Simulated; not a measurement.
# Charge state 0 of Cr_B in BP (F-43m), part 2 of 2

Wanted: the geometry of Cr_B at charge 0 in BP (F-43m), and the states that it brings. We take a cell of 64 host atoms with 1 B taken out and 1 Cr put in.

Plane-wave PAW DFT, HSE06; relaxation and single points of a defect supercell.

So far: The structure; Relaxation, HSE06.

In doubt: the hybrid run may have settled on a false gap or state (step 2), so the values of those runs are not to be relied on; a hybrid run on one k-point (steps 2, 3), which bears on gaps, levels and energies.

### Step 2. Relaxation, HSE06 (continued)

Level of this step: plane-wave PAW DFT, HSE06; relaxation of all atoms of a defect supercell.

Relaxation path:

| step | energy less that of the first step (eV) | largest force component (eV/Å) |
| --- | --- | --- |
| 1 | 0.0000 | 5.0986 |
| 2 | -3.4154 | 1.0586 |
| 3 | -3.8462 | 0.0683 |
| 4 | -3.8462 | 0.0683 |
| 5 | -3.8490 | 0.0146 |
| 6 | -3.8492 | 0.0055 |

The atoms that moved most (Å, from the sites as typed, ahead of the random displacement, the mean shift of all atoms taken out):

| atom | dx | dy | dz | length |
| --- | --- | --- | --- | --- |
| P31 | -0.118 | 0.117 | -0.116 | 0.203 |
| P53 | 0.118 | -0.116 | -0.117 | 0.203 |
| P8 | -0.118 | -0.116 | 0.116 | 0.203 |
| P46 | 0.118 | 0.116 | 0.116 | 0.203 |
| B60 | 0.039 | 0.003 | -0.032 | 0.050 |
| B44 | 0.039 | -0.003 | 0.032 | 0.050 |
| B12 | -0.039 | 0.003 | 0.032 | 0.050 |
| B28 | -0.039 | -0.003 | -0.032 | 0.050 |

The largest force component ends at 0.0055 eV/Å, within the tolerance of 0.01 eV/Å. The energy fell by 3.85 eV, counted from the randomly displaced start.

Neighbours of Cr57 at the end:

| atom | distance (Å) |
| --- | --- |
| P46 | 2.160 |
| P31 | 2.160 |
| P8 | 2.160 |
| P53 | 2.160 |
| B58 | 3.232 |
| B50 | 3.232 |
| B42 | 3.232 |
| B34 | 3.232 |
| B59 | 3.245 |
| B51 | 3.246 |
| B27 | 3.246 |
| B28 | 3.246 |
| B19 | 3.246 |
| B60 | 3.246 |
| B12 | 3.246 |
| B44 | 3.247 |

### Step 3. Levels and charges at this geometry

This run also reports how far each state near the gap is spread, and the spin density at the nuclei.

q0_M1.point/input.yaml reads:

```yaml
crystal:
  checkpoint: "../q0_M1.relax_smeared.run"
  host: checkpoint
basis:
  ecutwfc: 420
  xc_grid: 2
hamiltonian:
  xc: hse06
kpoints:
  mp_grid: { grid: [1, 1, 1] }
magnetization:
  spin_polarized: true
  initial_magnetization: 1
  spin_locking: { lock_magnetization: hard }
scf:
  occupations: { method: fermi_dirac, width: 0.01 }
  max_iter: 80
output:
  forces: true
  eigenvalues: true
  charged_corrections:
    epsilon: 9.3
    static_epsilon: 9.45
    defect_position: [0.5, 0.5, 0.5]
  eigenstates: { localisation: true }
  populations: true
  efg: {}
  write_density: true
  write_potential: true
  volumetric_format: npy
checkpoint:
  read: "../q0_M1.relax_smeared.run"
  write: "../q0_M1.point.run"
  compress: false
  write_wavefunctions: false
  write_every: 100000
```

Run with:

```bash
dft run input.yaml --threads 4 --pin off --max-ram 11304MiB --backend cpu --events-out ev --progress --plain --runs-dir out
```

Numbers of over 12 decimals in the logs are rounded to 6 here.

Output:

```text
[...]
crystal.checkpoint: the structure is that of <dir>, a `relax` run, at its step 6: its result, under hse06 at a charge of 0 e; 64 atoms read, 1 with a starting moment; crystal.structure_sha256 for this input is
[...]
Crystal: 64 atoms, lattice volume = 738.856 Å³
Basis set: ecut = 420 eV, 14411 PW (Γ), exchange–correlation on 128×128×128 points (8 copies of the dense FFT grid, shifted against one another)
Bands: 198, of which v1, the nominal top of the filled ones, is band 134 counted from 1 (133 counted from 0)
Symmetry: 1 space group operations
[...]
k-points: 1
[...]
Stability of the state it starts from, as read at its close in the collinear treatment: not read, because the functional holds exact exchange (a hybrid, or Hartree-Fock), whose exchange loop this test does not read (fock_operator); its run was given moments
[...]
Frozen-core exchange: fock
[...]
SCF iter   2: F=-32431.444662 eV  HF=-32431.444662 eV  |F-HF|=1.82e-10  |Δ(HF+E_count)|=  2.87e-10  Δρ=1.73e-7 (↑1.73e-7 ↓1.16e-7)  dr2=3.22e-10  dr2_m=1.05e-10  M=1.000 μB ∫|m|=1.798 μB  ethr=4.93e-12 (applied; sched 1.00e-12)  ⟨swp⟩=3.0  Hψ=665  notcnv=0
SCF 1 converged in 2 iterations: F = -32431.444662 eV  dr2 = 3.22e-10
[...]
hybrid outer 1: dexx = +1.615e-10 eV, tail = 1.09e-9 eV
[...]
SCF iter   1: F=—  HF=-32431.444662 eV  |F-HF|=—  |Δ(HF+E_count)|=         —  Δρ=2.60e-7 (↑2.60e-7 ↓1.53e-7)  dr2=1.09e-9  dr2_m=1.49e-10  M=1.000 μB ∫|m|=1.798 μB  β_m=0.30  ethr=6.92e-12 (applied; sched 2.04e-12)  ⟨swp⟩=12.5  Hψ=934  notcnv=0
[...]
SCF iter   4: F=-32431.444662 eV  HF=-32431.444662 eV  |F-HF|=6.55e-11  |Δ(HF+E_count)|=  7.64e-11  Δρ=1.05e-7 (↑9.09e-8 ↓1.05e-7)  dr2=7.98e-12  dr2_m=6.45e-11  M=1.000 μB ∫|m|=1.798 μB  ethr=4.96e-12 (applied; sched 1.00e-12)  ⟨swp⟩=4.0  Hψ=669  notcnv=0
SCF 2 converged in 4 iterations: F = -32431.444662 eV  dr2 = 7.98e-12
[...]
hybrid outer 2: dexx = +1.151e-10 eV, tail = 2.54e-10 eV, first dr2_mag = 1.49e-10 eV (risen), Δε = 1.50e-5 eV (about 1.55e-5 eV left of the loop's levels), ΔF = 6.86e-6 eV/Å (tail 4.37e-4)
SCF iter   1: F=—  HF=-32431.444662 eV  |F-HF|=—  |Δ(HF+E_count)|=         —  Δρ=1.19e-7 (↑1.05e-7 ↓1.19e-7)  dr2=5.57e-12  dr2_m=8.38e-11  M=1.000 μB ∫|m|=1.798 μB  β_m=0.30  ethr=6.99e-12 (applied; sched 1.00e-12)  ⟨swp⟩=14.0  Hψ=943  notcnv=0
SCF iter   2: F=-32431.444662 eV  HF=-32431.444662 eV  |F-HF|=5.09e-11  |Δ(HF+E_count)|=  5.82e-11  Δρ=1.04e-7 (↑8.36e-8 ↓1.04e-7)  dr2=7.05e-12  dr2_m=5.92e-11  M=1.000 μB ∫|m|=1.798 μB  ethr=4.92e-12 (applied; sched 1.00e-12)  ⟨swp⟩=2.0  Hψ=663  notcnv=0
SCF 3 converged in 2 iterations: F = -32431.444662 eV  dr2 = 7.05e-12
[...]
Magnetization: 1.0000 μB (134.0000 up, 133.0000 down)
Absolute magnetization: 1.8008 μB (∫|ρ↑−ρ↓|, with the PAW one-centre terms)
[...]
Per-site moments (μB) at R_I (Å): [(-0.00077528, 0.808312), (-0.000133157, 0.806021), (-0.00106005, 0.807026), [... 61 left out ...]
Free energy (F): -32431.444662 eV
[...]
Internal energy: -32431.444662 eV  (E = F + TS)
E sigma→0 (E₀):  -32431.444662 eV
Fermi energy:    10.292993 (↑ 10.216171, ↓ 10.292993) eV
[...]
--- Forces (eV/Å), atoms counted from 1 ---
  atom   1  B      0.00083920    -0.00110098    -0.00004670
  atom   2  B      0.00018627    -0.00135218     0.00112079
  [... 5 atoms left out ...]
  atom   8  P     -0.00108877     0.00200170     0.00051335
  [... 3 atoms left out ...]
  atom  12  B      0.00363678     0.00385363    -0.00082462
  [... 18 atoms left out ...]
  atom  31  P      0.00012982    -0.00460279    -0.00001276
  [... 2 atoms left out ...]
  atom  34  B      0.00159555    -0.00284891     0.00116218
  [... 7 atoms left out ...]
  atom  42  B     -0.00273412     0.00189244     0.00089120
  [... 3 atoms left out ...]
  atom  46  P      0.00045470     0.00059471     0.00001291
  [... 3 atoms left out ...]
  atom  50  B     -0.00208441    -0.00143539    -0.00136939
  [... 2 atoms left out ...]
  atom  53  P     -0.00123620     0.00200441     0.00230040
  [... 3 atoms left out ...]
  atom  57  Cr     0.00065528    -0.00128614     0.00010082
  atom  58  B      0.00012241     0.00154853    -0.00154998
  [... 6 atoms left out ...]
  max |Σ_I F_I| component: 2.13e-6 eV/Å
--- PAW observables at the nuclei: V_zz in 10²¹ V/m², potentials from the cell's mean, atoms counted from 1 ---
  [... 14 lines on atoms farther from the defect left out ...]
  atom   8  P  V_zz =    -4.149047   η = 0.0396   by run symmetry: allowed
            electrostatic potential = -1496.393846 V   contact ρ = 15997.584602 e/Å³   contact ρ_s (e/Å³): all electrons -0.376465, valence -0.357254
  [... 6 lines on atoms farther from the defect left out ...]
  atom  12  B  V_zz =    +0.105827   η = 0.2076   by run symmetry: allowed
[...]
atom  31  P  V_zz =    -4.148585   η = 0.0398   by run symmetry: allowed
[...]
atom  34  B  V_zz =    +0.173100   η = 0.4566   by run symmetry: allowed
[...]
atom  42  B  V_zz =    +0.172903   η = 0.4552   by run symmetry: allowed
[...]
atom  46  P  V_zz =    -4.149214   η = 0.0389   by run symmetry: allowed
[...]
atom  50  B  V_zz =    +0.172909   η = 0.4557   by run symmetry: allowed
[...]
atom  53  P  V_zz =    -4.147765   η = 0.0395   by run symmetry: allowed
[...]
atom  57  Cr V_zz =    +5.748325   η = 0.0215   by run symmetry: allowed
[...]
atom  58  B  V_zz =    +0.173460   η = 0.4581   by run symmetry: allowed
[...]
--- Band table (eV) ---
[...]
--- Löwdin populations: 64 sites ---
  site symbol       q [e]    m [muB]
     0      B      3.6906    -0.0013
     1      B      3.6981    -0.0005
  [... 5 atoms left out ...]
     7      P      4.4643    -0.0758
  [... 3 atoms left out ...]
    11      B      3.7167    -0.0009
  [... 18 atoms left out ...]
    30      P      4.4642    -0.0759
  [... 2 atoms left out ...]
    33      B      3.7019     0.0171
  [... 7 atoms left out ...]
    41      B      3.7020     0.0171
  [... 3 atoms left out ...]
    45      P      4.4642    -0.0758
  [... 3 atoms left out ...]
    49      B      3.7020     0.0171
  [... 2 atoms left out ...]
    52      P      4.4643    -0.0759
  [... 3 atoms left out ...]
    56     Cr     13.7235     1.3672
    57      B      3.7020     0.0171
  [... 6 atoms left out ...]
  spilling = 0.007929 (of n_electrons = 267.000000)
```

Elapsed: 2.2 min, on 4 threads of Arm Neoverse V1, shared host; peak memory 1.8 GiB; 8.2 min of CPU time.

From eigenstates.tsv, first k-point; energies on the run's zero. The participation number counts the atoms that a state is spread over, of 64; bands count from 0.

| spin | band | energy (eV) | occupation | participation | largest share on | share |
| --- | --- | --- | --- | --- | --- | --- |
| down | 127 | 7.677 | 1.00 | 15.7 | Cr57 | 0.20 |
| down | 128 | 7.803 | 1.00 | 17.4 | Cr57 | 0.18 |
| down | 129 | 9.063 | 1.00 | 54.8 | Cr57 | 0.06 |
| down | 130 | 9.064 | 1.00 | 54.8 | Cr57 | 0.06 |
| down | 131 | 9.113 | 1.00 | 55.6 | Cr57 | 0.06 |
| down | 132 | 9.598 | 1.00 | 2.8 | Cr57 | 0.59 |
| down | 133 | 10.988 | 0.00 | 18.5 | Cr57 | 0.21 |
| down | 134 | 11.426 | 0.00 | 57.4 | P13 | 0.03 |
| down | 135 | 11.488 | 0.00 | 48.2 | Cr57 | 0.07 |
| down | 136 | 11.488 | 0.00 | 48.3 | Cr57 | 0.07 |
| down | 137 | 11.512 | 0.00 | 52.4 | Cr57 | 0.05 |
| up | 128 | 7.569 | 1.00 | 13.4 | Cr57 | 0.23 |
| up | 129 | 7.913 | 1.00 | 4.1 | Cr57 | 0.49 |
| up | 130 | 8.656 | 1.00 | 2.4 | Cr57 | 0.64 |
| up | 131 | 8.995 | 1.00 | 53.5 | Cr57 | 0.07 |
| up | 132 | 8.995 | 1.00 | 53.5 | Cr57 | 0.07 |
| up | 133 | 9.026 | 1.00 | 53.1 | Cr57 | 0.07 |
| up | 134 | 11.418 | 0.00 | 31.0 | Cr57 | 0.13 |
| up | 135 | 11.418 | 0.00 | 31.0 | Cr57 | 0.13 |
| up | 136 | 11.419 | 0.00 | 30.7 | Cr57 | 0.13 |
| up | 137 | 11.423 | 0.00 | 57.6 | P22 | 0.03 |
| up | 138 | 11.442 | 0.00 | 54.1 | P13 | 0.03 |

Under HSE06 at the zone centre alone, the highest filled state is spin down, spread over 3 of 64 atoms, and the lowest empty one, 1.39 eV above it, is spin down, spread over 18 of 64 atoms.

Löwdin populations of the atoms near the centre, and their excess over far atoms of the same element, which can also hold differences between inequivalent host sites (the log counts sites from 0):

| atom | distance from the centre (Å) | electrons | excess |
| --- | --- | --- | --- |
| Cr57 | 0.01 | 13.723 | - |
| P8 | 2.16 | 4.464 | 0.237 |
| P46 | 2.16 | 4.464 | 0.237 |
| P31 | 2.16 | 4.464 | 0.237 |
| P53 | 2.16 | 4.464 | 0.237 |
| B42 | 3.23 | 3.702 | 0.000 |
| B34 | 3.23 | 3.702 | 0.000 |
| B50 | 3.24 | 3.702 | 0.000 |

The largest moments in the atoms' spheres: Cr57 1.08, P31 -0.02, P53 -0.02, P8 -0.02, P46 -0.02, B42 0.01 μB.

Isotropic hyperfine couplings from the contact spin densities (Fermi contact term with core polarisation, no dipolar part), the largest:

| atom | isotope | distance from the centre (Å) | contact spin density (e/Å³) | A (MHz) |
| --- | --- | --- | --- | --- |
| P46 | 31P | 2.16 | -0.376 | -101.0 |
| P8 | 31P | 2.16 | -0.376 | -101.0 |
| P53 | 31P | 2.16 | -0.376 | -101.0 |
| P31 | 31P | 2.16 | -0.376 | -101.0 |
| Cr57 | 53Cr | 0.01 | -0.725 | 27.2 |
| B42 | 11B | 3.23 | 0.0921 | 19.6 |
| B50 | 11B | 3.24 | 0.0921 | 19.6 |
| B34 | 11B | 3.23 | 0.0920 | 19.6 |
| B58 | 11B | 3.24 | 0.0920 | 19.6 |
| B33 | 11B | 6.39 | 0.0441 | 9.4 |

Spin density in the ac plane at fractional y = 0.500, through the centre, with atoms of B and Cr within 0.45 Å of it.

Ten even steps from '_' (0.0 e/Å³) to '@' (1.6 e/Å³), each cell a mean:
```
__________________________________________________
__________________________________________________
__________________________________________________
__________________________________________________
__________________________________________________
__________________________________________________
__________________________________________________
__________________________________________________
__________________________________________________
__________________________________________________
______________________..--::..____________________
____________________::**@@%%++..__________________
____________________..--**++::..__________________
________________________....______________________
__________________________________________________
__________________________________________________
__________________________________________________
__________________________________________________
__________________________________________________
__________________________________________________
__________________________________________________
__________________________________________________
__________________________________________________
__________________________________________________
```
Columns run along a (9.0 Å), rows up along c (9.0 Å). Atoms in or near the plane, at fractional coordinates: B at (0.00, 0.00), B at (0.25, 0.25), B at (0.00, 0.50), B at (0.25, 0.75), B at (0.50, 0.00), B at (0.75, 0.25), Cr at (0.50, 0.50), B at (0.75, 0.75).

Electrostatic potential energy in the ac plane at fractional y = 0.500, through the centre, with atoms of B and Cr within 0.45 Å of it. With pseudopotentials it is smooth inside the atoms' cores, unlike the true potential.

Values in eV, 13 rows by 16 columns, each cell a mean:
```
-23   3  10  11  11  10   7 -14 -23   3  10  11  11  10   7 -14
  9   8   8   9   9   8   8   9   9   8   8   9   8   8   8   9
 11  10   6 -20 -25   3  10  11  12  10   8 -15 -27   0  10  11
 12  11   6 -24 -30   2  11  12  12  11   8 -20 -33  -2  10  11
 10   8   8   7   7   9  10   9   9  10   9   8   7   8   8  10
-13   5   9  11  12  10   4 -16 -19  -3   9  11  11  10   8  -6
-40  -2  10  12  12  11  -3 -28 -29 -14   9  12  12  11   6 -29
 -1   7   9  10  11  10   7  -6  -9   3  10  11  11   9   8   2
 11   9   8   2   1   8  10  11  11  11   9   4   0   7   8  10
 12  11   5 -31 -38   0  11  12  12  11   7 -26 -40  -4  10  12
 11  10   7  -8 -12   5   9  11  11  10   8  -6 -14   4   9  11
  5   8   8  10  10   9   8   6   5   7   8  10  10   9   8   6
-34   0  10  11  12  11   7 -24 -34   0  10  11  12  11   7 -24
```
Columns run along a (9.0 Å; values clipped at the 3rd and 97th percentile), rows up along c (9.0 Å). Atoms in or near the plane, at fractional coordinates: B at (0.00, 0.00), B at (0.25, 0.25), B at (0.00, 0.50), B at (0.25, 0.75), B at (0.50, 0.00), B at (0.75, 0.25), Cr at (0.50, 0.50), B at (0.75, 0.75).

Valence density in the ac plane at fractional y = 0.500, through the centre, with atoms of B and Cr within 0.45 Å of it. It is the smooth field of the valence electrons, not physical close to the nuclei.

Ten steps, logarithmic in the rise over the least value, from '0' (0 e/Å³) to '9' (19 e/Å³), each cell a mean:
```
2321000001232322100001223
2221100011222222100001222
1111111111221111111111121
0111222221110111222222111
0011233321100001223332100
0001222321000001232232100
0011232321000001222232100
0011222221100011122222110
1111211111111111111111111
2221110011234321110011122
3321000001368742100001223
2321000001479962100001222
2321000001379852100001223
2221100011246531100001222
1111111111122211111111121
0111222221111111122222111
0011233221100001223322100
0001232321000001222232100
0011232321000001232232100
0012222221100011222222110
1111222221111111122222111
2221111111222222111111222
3321100001233322100001223
2321000001232222100001222
```
Columns run along a (9.0 Å), rows up along c (9.0 Å). Atoms in or near the plane, at fractional coordinates: B at (0.00, 0.00), B at (0.25, 0.25), B at (0.00, 0.50), B at (0.25, 0.75), B at (0.50, 0.00), B at (0.75, 0.25), Cr at (0.50, 0.50), B at (0.75, 0.75).

From the caveats of place-levels on the HSE06 run of this state at the zone centre alone, each cut to its opening words:

- charge 0 (1 μB): its only k-point is the zone centre, where a defect's energies can be off by tenths of an eV or more
- charge 0 (1 μB): flagged: stability check not made

### Step 4. Outcome

```json
{"charge": "0", "total moment": "1.00 μB, locked in the input", "energy gained in the first finished relaxation of this state as set up": "3.85 eV, from the randomly displaced start", "largest displacement from the ideal sites": "0.20 Å", "neighbours of Cr57": "P 2.16, P 2.16, P 2.16, P 2.16, B 3.23, B 3.23, B 3.23, B 3.23, B 3.25, B 3.25, B 3.25, B 3.25, B 3.25, B 3.25 Å", "move of Cr57 off its site": "0.00 Å", "highest filled state at the first k-point": "spin down, spread over 3 of 64 atoms", "lowest empty state at the first k-point": "1.39 eV above it, spin down, spread over 18 of 64 atoms", "largest moment in an atom's sphere": "1.08 μB on Cr57", "largest contact hyperfine coupling": "-101 MHz (31P, P46)"}
```

**Reading.** At charge 0 the cell relaxes by 3.85 eV from its start (a figure that depends in part on that start) in its first finished relaxation; after the last one (HSE06) atoms stand up to 0.20 Å from the ideal sites; at the first k-point the highest filled state is spread over 3 of 64 atoms and the lowest empty one lies 1.39 eV above it. place-levels (HSE06) holds charge 0 at 1 μB (lowest) and 3 μB (0.04 eV over the lowest). The energy fell by 3.849 eV from the randomly displaced start; against the sites as typed, P31 ends farthest off, by 0.20 Å, once the mean shift is taken out. Keep in mind: sampling at the zone centre alone can move energies of charged and open-shell states by tenths of an eV or more in cells of this size.

[Logs are printed without paths, hosts, clocks, repeated set-up lines and the standing remarks that a program may print on its own settings, such as how far it seeks lower states.]

[Hosts, paths, dates, database ids (printed as entryN), source tags and the programs' standing remarks are cut or masked in the printed files.]

[A defect's name tells the site on which it was built; relaxed atoms can leave that site.]

[For some hosts the program warned that the k-mesh of the response run may be too coarse for force constants and the static dielectric constant; such warnings are not shown here.]
